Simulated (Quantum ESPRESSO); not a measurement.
**Collinear magnetic orders of GdB2 with Quantum ESPRESSO**

Wanted: the moments of GdB2 and the energy of each order that was tried.

Calculated with Quantum ESPRESSO 7.5; PBE with U = 3.6 eV on Gd f (atomic projectors); plane waves with SSSP 1.3 efficiency PBE potentials, no spin-orbit coupling.

This is a report of a sequence of runs, with most program output left out.

**1. Set-up**

It takes space group P6/mmm (No. 191, hexagonal). Conventional cell: a = 3.315 Å, b = 3.315 Å, c = 3.936 Å, α = 90.00°, β = 90.00°, γ = 120.00°. Gd has 12 B at 2.75 Å nearest. Nearest to B lie 3 B at 1.91 Å and 6 Gd at 2.75 Å. Farther neighbours are not listed.

Coordinates:

```cif
data_structure
_symmetry_space_group_name_H-M 'P 1'
_symmetry_Int_Tables_number 1
_cell_length_a 3.3150
_cell_length_b 3.3150
_cell_length_c 3.9360
_cell_angle_alpha 90.000
_cell_angle_beta 90.000
_cell_angle_gamma 120.000
_cell_volume 37.46
loop_
_atom_site_label
_atom_site_type_symbol
_atom_site_fract_x
_atom_site_fract_y
_atom_site_fract_z
_atom_site_occupancy
Gd1 Gd 0.00000 0.00000 0.00000 1
B2 B 0.33333 0.66667 0.50000 1
B3 B 0.66667 0.33333 0.50000 1
```

The cell comes from the Crystallography Open Database.

**2. Start 1: ferro +**

The signs are those of the starting moments on the seeded atoms, the atoms that are given a moment.

pw.in

```
&CONTROL
  calculation = 'scf'
  prefix = 'pwscf'
  outdir = './tmp'
  pseudo_dir = './pseudo'
  disk_io = 'nowf'
/
&SYSTEM
  ibrav = 0
  celldm(1) = 8
  nat = 3
  ntyp = 2
  ecutwfc = 50
  ecutrho = 400
  nbnd = 23
  occupations = 'smearing'
  smearing = 'fd'
  degauss = 0.00734986
  nspin = 2
  starting_magnetization(1) = 0.3889
  starting_magnetization(2) = 0
/
&ELECTRONS
  conv_thr = 6d-09
  electron_maxstep = 150
  mixing_beta = 0.3
/
ATOMIC_SPECIES
Gd    157.2500 Gd.paw.z_18.atompaw.wentzcovitch.v1.2.upf
B      10.8100 b_pbe_v1.4.uspp.F.UPF
CELL_PARAMETERS alat
   0.7830552628918    0.0000000000000    0.0000000000000
  -0.3915276314459    0.6781457502207    0.0000000000000
   0.0000000000000    0.0000000000000    0.9297452533159
ATOMIC_POSITIONS crystal
Gd      0.0000000000    0.0000000000    0.0000000000
B       0.3333333333    0.6666666667    0.5000000000
B       0.6666666667    0.3333333333    0.5000000000
K_POINTS automatic
10 10 10 0 0 0
HUBBARD {atomic}
U Gd-4f 3.6000
```

Command:

```bash
$ OMP_NUM_THREADS=1 mpirun -n 4 pw.x -nk 4 -in pw.in > pw.out
```

Wall time 50 s (4 MPI ranks of Intel Xeon Platinum 8259CL at 2.50GHz (Skylake/Cascade Lake), shared host); peak memory 0.75 GiB.

Spin moment in the atom's sphere by atom:

| atom | spin moment in the atom's sphere (μB) |
| --- | --- |
| Gd1 | 7.05 |
| B2 | -0.01 |
| B3 | -0.01 |

Read from the output:

| Property | Result |
| --- | --- |
| smearing term TS | 0.03963 eV |
| magnetization | 7.291 μB |
| absolute magnetization | 7.372 μB |
| final state | ferromagnetic |

Spin density in the ab plane at fractional z = 0.500, with atoms of B within 0.2 Å of it.

Values in units of 1e-2 e/Å³, 13 rows by 14 columns, each cell a mean:
```
 0.9  0.8  0.6  0.2 -0.3 -0.9 -1.3 -1.2 -0.7 -0.1  0.3  0.6  0.8  0.9
 0.8  0.6  0.3  0.0 -0.6 -1.2 -1.4 -1.0 -0.5  0.1  0.4  0.6  0.8  0.8
 0.4  0.2 -0.1 -0.5 -0.8 -1.1 -1.1 -0.7 -0.3  0.0  0.3  0.5  0.6  0.6
 0.0 -0.3 -0.6 -0.8 -0.8 -0.8 -0.9 -0.8 -0.5 -0.2  0.1  0.3  0.3  0.2
-0.7 -1.0 -1.2 -1.1 -0.8 -0.9 -1.2 -1.1 -0.8 -0.5 -0.2 -0.1 -0.1 -0.3
-1.2 -1.4 -1.3 -1.0 -0.9 -1.2 -1.4 -1.3 -1.1 -0.9 -0.6 -0.5 -0.7 -1.0
-1.3 -1.1 -0.9 -0.7 -0.8 -1.1 -1.3 -1.4 -1.4 -1.1 -0.8 -1.0 -1.3 -1.4
-0.8 -0.5 -0.3 -0.2 -0.4 -0.7 -1.0 -1.3 -1.3 -0.9 -0.9 -1.2 -1.3 -1.1
-0.1  0.1  0.2  0.1 -0.1 -0.4 -0.7 -1.0 -0.9 -0.8 -0.8 -1.0 -0.8 -0.5
 0.4  0.5  0.5  0.4  0.2 -0.1 -0.5 -0.8 -1.0 -1.0 -0.8 -0.5 -0.1  0.1
 0.7  0.7  0.7  0.6  0.3 -0.1 -0.5 -1.1 -1.3 -1.1 -0.6 -0.1  0.3  0.5
 0.9  0.9  0.8  0.6  0.3 -0.2 -0.8 -1.3 -1.3 -0.8 -0.2  0.3  0.6  0.8
 1.0  0.9  0.7  0.5  0.1 -0.5 -1.1 -1.3 -1.1 -0.5  0.1  0.5  0.8  0.9
```
Columns run along a (3.3 Å), rows up along b (3.3 Å). Atoms in or near the plane, at fractional coordinates: B at (0.33, 0.67), B at (0.67, 0.33).

Valence density in the ab plane at fractional z = 0.500, with atoms of B within 0.2 Å of it. It is the smooth field of the valence electrons, not physical close to the nuclei.

Values in e/Å³, 13 rows by 14 columns, each cell a mean:
```
0.10 0.13 0.19 0.28 0.41 0.57 0.67 0.65 0.54 0.38 0.25 0.17 0.12 0.10
0.14 0.18 0.26 0.39 0.54 0.68 0.72 0.65 0.51 0.35 0.24 0.17 0.13 0.12
0.22 0.29 0.41 0.55 0.62 0.64 0.64 0.61 0.50 0.35 0.26 0.20 0.18 0.18
0.34 0.43 0.56 0.62 0.58 0.58 0.60 0.62 0.52 0.39 0.31 0.27 0.26 0.28
0.50 0.60 0.69 0.63 0.58 0.60 0.68 0.66 0.55 0.47 0.42 0.40 0.41 0.44
0.63 0.69 0.71 0.64 0.61 0.68 0.71 0.66 0.61 0.59 0.56 0.56 0.58 0.59
0.64 0.64 0.63 0.60 0.61 0.64 0.65 0.67 0.70 0.67 0.62 0.65 0.70 0.68
0.52 0.48 0.46 0.46 0.48 0.52 0.59 0.69 0.69 0.60 0.58 0.66 0.70 0.62
0.37 0.33 0.31 0.32 0.36 0.44 0.56 0.65 0.60 0.58 0.58 0.64 0.59 0.47
0.23 0.21 0.20 0.23 0.29 0.40 0.54 0.63 0.61 0.61 0.61 0.55 0.41 0.31
0.15 0.14 0.15 0.19 0.27 0.40 0.54 0.68 0.71 0.67 0.56 0.41 0.27 0.20
0.11 0.11 0.13 0.18 0.28 0.42 0.56 0.69 0.68 0.56 0.40 0.27 0.18 0.13
0.09 0.10 0.14 0.21 0.31 0.47 0.59 0.65 0.60 0.45 0.31 0.21 0.14 0.10
```
Columns run along a (3.3 Å), rows up along b (3.3 Å). Atoms in or near the plane, at fractional coordinates: B at (0.33, 0.67), B at (0.67, 0.33).

**3. Start 2: antiferro q=(0,0,1/2) +−**

The cell is doubled to 6 atoms to hold this order. The wavevector q is in fractions of the reciprocal vectors of the crystal's primitive cell, as the cells of these inputs are built from it; moments change sign between cells as cos(2π q·R).

pw.in

```
&CONTROL
  calculation = 'scf'
  prefix = 'pwscf'
  outdir = './tmp'
  pseudo_dir = './pseudo'
  disk_io = 'nowf'
/
&SYSTEM
  ibrav = 0
  celldm(1) = 8
  nat = 6
  ntyp = 3
  ecutwfc = 50
  ecutrho = 400
  nbnd = 34
  occupations = 'smearing'
  smearing = 'fd'
  degauss = 0.00734986
  nspin = 2
  starting_magnetization(1) = 0.3889
  starting_magnetization(2) = -0.3889
  starting_magnetization(3) = 0
/
&ELECTRONS
  conv_thr = 1.2d-08
  electron_maxstep = 150
  mixing_beta = 0.3
/
ATOMIC_SPECIES
Gd1   157.2500 Gd.paw.z_18.atompaw.wentzcovitch.v1.2.upf
Gd2   157.2500 Gd.paw.z_18.atompaw.wentzcovitch.v1.2.upf
B      10.8100 b_pbe_v1.4.uspp.F.UPF
CELL_PARAMETERS alat
   0.7830552628918    0.0000000000000    0.0000000000000
  -0.3915276314459    0.6781457502207    0.0000000000000
   0.0000000000000    0.0000000000000    1.8594905066318
ATOMIC_POSITIONS crystal
Gd1     0.0000000000    0.0000000000    0.0000000000
Gd2     0.0000000000    0.0000000000    0.5000000000
B       0.3333333333    0.6666666667    0.2500000000
B       0.3333333333    0.6666666667    0.7500000000
B       0.6666666667    0.3333333333    0.2500000000
B       0.6666666667    0.3333333333    0.7500000000
K_POINTS automatic
10 10 5 0 0 0
HUBBARD {atomic}
U Gd1-4f 3.6000
U Gd2-4f 3.6000
```

Wall time 2.4 min (4 MPI ranks); peak memory 1.2 GiB; 9.6 min of CPU time.

Spin moment in the atom's sphere by atom:

| atom | spin moment in the atom's sphere (μB) |
| --- | --- |
| Gd1 | 7.01 |
| Gd2 | -7.01 |
| B3 | 0.00 |
| B4 | 0.00 |
| B5 | 0.00 |
| B6 | 0.00 |

This step gave:

| Property | Result |
| --- | --- |
| smearing term TS | 0.08304 eV |
| magnetization | 0 μB |
| absolute magnetization | 14.53 μB |
| final state | antiferromagnetic |

Spin density in the ac plane at fractional y = 0.000, with atoms of Gd within 0.2 Å of it.

Ten even steps from '_' (-10 e/Å³) to '@' (10 e/Å³), each cell a mean:
```
@@%%**++++++++++++++++++##%%
****++++++++++++++++++++++**
++++++++++++++++++++++++++++
++++++++++++======++++++++++
++++++++++==========++++++++
++++++++============++++++++
========++++++++++++========
==========++++++++++========
============================
============================
::::====================--::
__..--==================::__
__..--==================::..
----======================--
============================
============++++++==========
==========++++++++++========
========++++++++++++========
++++++++============++++++++
++++++++++==========++++++++
++++++++++++++++++++++++++++
++++++++++++++++++++++++++++
####++++++++++++++++++++**##
@@%%**++++++++++++++++++##@@
```
Columns run along a (3.3 Å), rows up along c (7.9 Å). Atoms in or near the plane, at fractional coordinates: Gd at (0.00, 0.00), Gd at (0.00, 0.50).

Valence density in the ac plane at fractional y = 0.000, with atoms of Gd within 0.2 Å of it. It is the smooth field of the valence electrons, not physical close to the nuclei.

Ten even steps from '0' (0 e/Å³) to '9' (13 e/Å³), each cell a mean:
```
87410000000257
43100000000123
00000000000000
00000000000000
00000000000000
00000000000000
00000000000000
00000000000000
00000000000000
21000000000011
65310000000135
98420000000268
87410000000257
43100000000123
00000000000000
00000000000000
00000000000000
00000000000000
00000000000000
00000000000000
00000000000000
21000000000011
65310000000135
98420000000268
```
Columns run along a (3.3 Å), rows up along c (7.9 Å). Atoms in or near the plane, at fractional coordinates: Gd at (0.00, 0.00), Gd at (0.00, 0.50).

**4. Start 3: antiferro q=(0,1/2,1/2) +−**

This order needs a doubled cell of 6 atoms.

pw.in: that of step 3 with these lines changed.

```diff
@@ -34,13 +34,13 @@
    0.7830552628918    0.0000000000000    0.0000000000000
-  -0.3915276314459    0.6781457502207    0.0000000000000
-   0.0000000000000    0.0000000000000    1.8594905066318
+  -0.7830552628918    1.3562915004414    0.0000000000000
+  -0.3915276314459    0.6781457502207    0.9297452533159
 ATOMIC_POSITIONS crystal
 Gd1     0.0000000000    0.0000000000    0.0000000000
-Gd2     0.0000000000    0.0000000000    0.5000000000
-B       0.3333333333    0.6666666667    0.2500000000
-B       0.3333333333    0.6666666667    0.7500000000
-B       0.6666666667    0.3333333333    0.2500000000
-B       0.6666666667    0.3333333333    0.7500000000
+Gd2     0.0000000000    0.5000000000    0.0000000000
+B       0.3333333333    0.0833333333    0.5000000000
+B       0.3333333333    0.5833333333    0.5000000000
+B       0.6666666667    0.9166666666    0.5000000000
+B       0.6666666667    0.4166666666    0.5000000000
 K_POINTS automatic
-10 10 5 0 0 0
+10 5 10 0 0 0
 HUBBARD {atomic}
```

Elapsed: 4.3 min, on 4 MPI ranks; peak memory 1.5 GiB.

Spin moment in the atom's sphere by atom:

| atom | spin moment in the atom's sphere (μB) |
| --- | --- |
| Gd1 | 7.00 |
| Gd2 | -7.00 |
| B3 | 0.00 |
| B4 | 0.00 |
| B5 | 0.00 |
| B6 | 0.00 |

This step gave:

```yaml
smearing_term_ts: 0.08627 eV
magnetization: 0 μB
absolute_magnetization: 14.40 μB
final_state: antiferromagnetic
```

**5. Run 4 (antiferro q=(0,1/2,0) +−)**

The cell is doubled to 6 atoms to hold this order.

pw.in: that of step 4 with these lines changed.

```diff
@@ -35,3 +35,3 @@
   -0.7830552628918    1.3562915004414    0.0000000000000
-  -0.3915276314459    0.6781457502207    0.9297452533159
+   0.0000000000000    0.0000000000000    0.9297452533159
 ATOMIC_POSITIONS crystal
@@ -39,6 +39,6 @@
 Gd2     0.0000000000    0.5000000000    0.0000000000
-B       0.3333333333    0.0833333333    0.5000000000
-B       0.3333333333    0.5833333333    0.5000000000
-B       0.6666666667    0.9166666666    0.5000000000
-B       0.6666666667    0.4166666666    0.5000000000
+B       0.3333333333    0.3333333334    0.5000000000
+B       0.3333333333    0.8333333333    0.5000000000
+B       0.6666666667    0.1666666666    0.5000000000
+B       0.6666666667    0.6666666666    0.5000000000
 K_POINTS automatic
```

It took 3.8 min on 4 MPI ranks; peak memory 1.5 GiB; 15 min of CPU time.

Numbers from this step:

* smearing term TS: 0.08594 eV
* magnetization: 0 μB
* absolute magnetization: 14.41 μB
* final state: antiferromagnetic
* largest moment: 7.000 μB

**6. Run 5, typed as no spin polarisation**

pw.in

```
&CONTROL
  calculation = 'scf'
  prefix = 'pwscf'
  outdir = './tmp'
  pseudo_dir = './pseudo'
  disk_io = 'nowf'
/
&SYSTEM
  ibrav = 0
  celldm(1) = 8
  nat = 3
  ntyp = 2
  ecutwfc = 50
  ecutrho = 400
  nbnd = 19
  occupations = 'smearing'
  smearing = 'fd'
  degauss = 0.00734986
/
&ELECTRONS
  conv_thr = 6d-09
  electron_maxstep = 150
  mixing_beta = 0.3
/
ATOMIC_SPECIES
Gd    157.2500 Gd.paw.z_18.atompaw.wentzcovitch.v1.2.upf
B      10.8100 b_pbe_v1.4.uspp.F.UPF
CELL_PARAMETERS alat
   0.7830552628918    0.0000000000000    0.0000000000000
  -0.3915276314459    0.6781457502207    0.0000000000000
   0.0000000000000    0.0000000000000    0.9297452533159
ATOMIC_POSITIONS crystal
Gd      0.0000000000    0.0000000000    0.0000000000
B       0.3333333333    0.6666666667    0.5000000000
B       0.6666666667    0.3333333333    0.5000000000
K_POINTS automatic
10 10 10 0 0 0
HUBBARD {atomic}
U Gd-4f 3.6000
```

Run time: 47 s. Hardware: 4 MPI ranks; peak memory 0.4 GiB.

Read from the output:

```yaml
smearing_term_ts: 0.7060 eV
final_state: non-magnetic (no spin polarisation)
```

**7. The states side by side**

An order is kept where moments of 0.15 μB or more survive with the typed signs; meshes match where a doubled cell samples the same k points as the first cell.

Orders:

| start | final state | typed order kept | energy over the lowest (meV a seeded atom) | largest site moment (μB) | net moment (μB a cell of the first run) | mesh matched | CPU time (s) |
| --- | --- | --- | --- | --- | --- | --- | --- |
| ferro + | ferromagnetic | yes | 0 | 7.045 | 7.291 | yes | 197.6 |
| antiferro q=(0,0,1/2) +- | antiferromagnetic | yes | 12.95 | 7.014 | 0 | yes | 573.5 |
| antiferro q=(0,1/2,1/2) +- | antiferromagnetic | yes | 16.12 | 6.998 | 0 | yes | 1029 |
| antiferro q=(0,1/2,0) +- | antiferromagnetic | yes | 14.56 | 7 | 0 | yes | 916.8 |
| no spin polarisation | non-magnetic | - | 13179 | 0 | 0 | yes | 186.3 |

**8. Occupations of the corrected shells in the lowest state**

Occupations of the Hubbard shells:

| block | type | shell | spin | electrons | occupation numbers |
| --- | --- | --- | --- | --- | --- |
| 1 | Gd | 4f | up | 7.004 | 1.000 1.000 1.001 1.001 1.001 1.001 1.001 |
| 1 | Gd | 4f | down | 0.0539 | 0.003 0.005 0.007 0.008 0.008 0.011 0.011 |

**9. Summary of results**

| Item | Value |
| --- | --- |
| lowest state found | ferromagnetic (from ferro +) |
| largest site moment | 7.05 μB |
| next state with moments | antiferromagnetic, 12.9 meV a seeded atom higher |
| state without moments (under the same U) | 13179 meV a seeded atom higher |

What this shows: Under a U the spinless run pays the Hubbard penalty of a partly filled shell, so its energy overstates what forming the moments gains. Only these 5 starts were compared; other wavevectors, canted and longer-period orders were not. The 4f shell is half filled, so the spin-only picture is fair. Energies are free energies at an electronic temperature of 1160 K, which lowers moments and differences where the moments are itinerant. In another run degenerate orbitals of a corrected shell are partly filled, so under the U its energy may be too high.

[Logs and program files are shortened in this print: banners, set-up blocks, solver, clock and traceback lines can be left out without a mark of their own.]

[Logs are printed without paths, hosts, clocks, repeated set-up lines and the standing remarks that a program may print on its own settings, such as how far it seeks lower states.]

[Hosts, paths, dates, database ids (printed as entryN), source tags and the programs' standing remarks are cut or masked in the printed files.]

[Where a cell is said to come from a database of computed structures, the database is the Materials Project.]
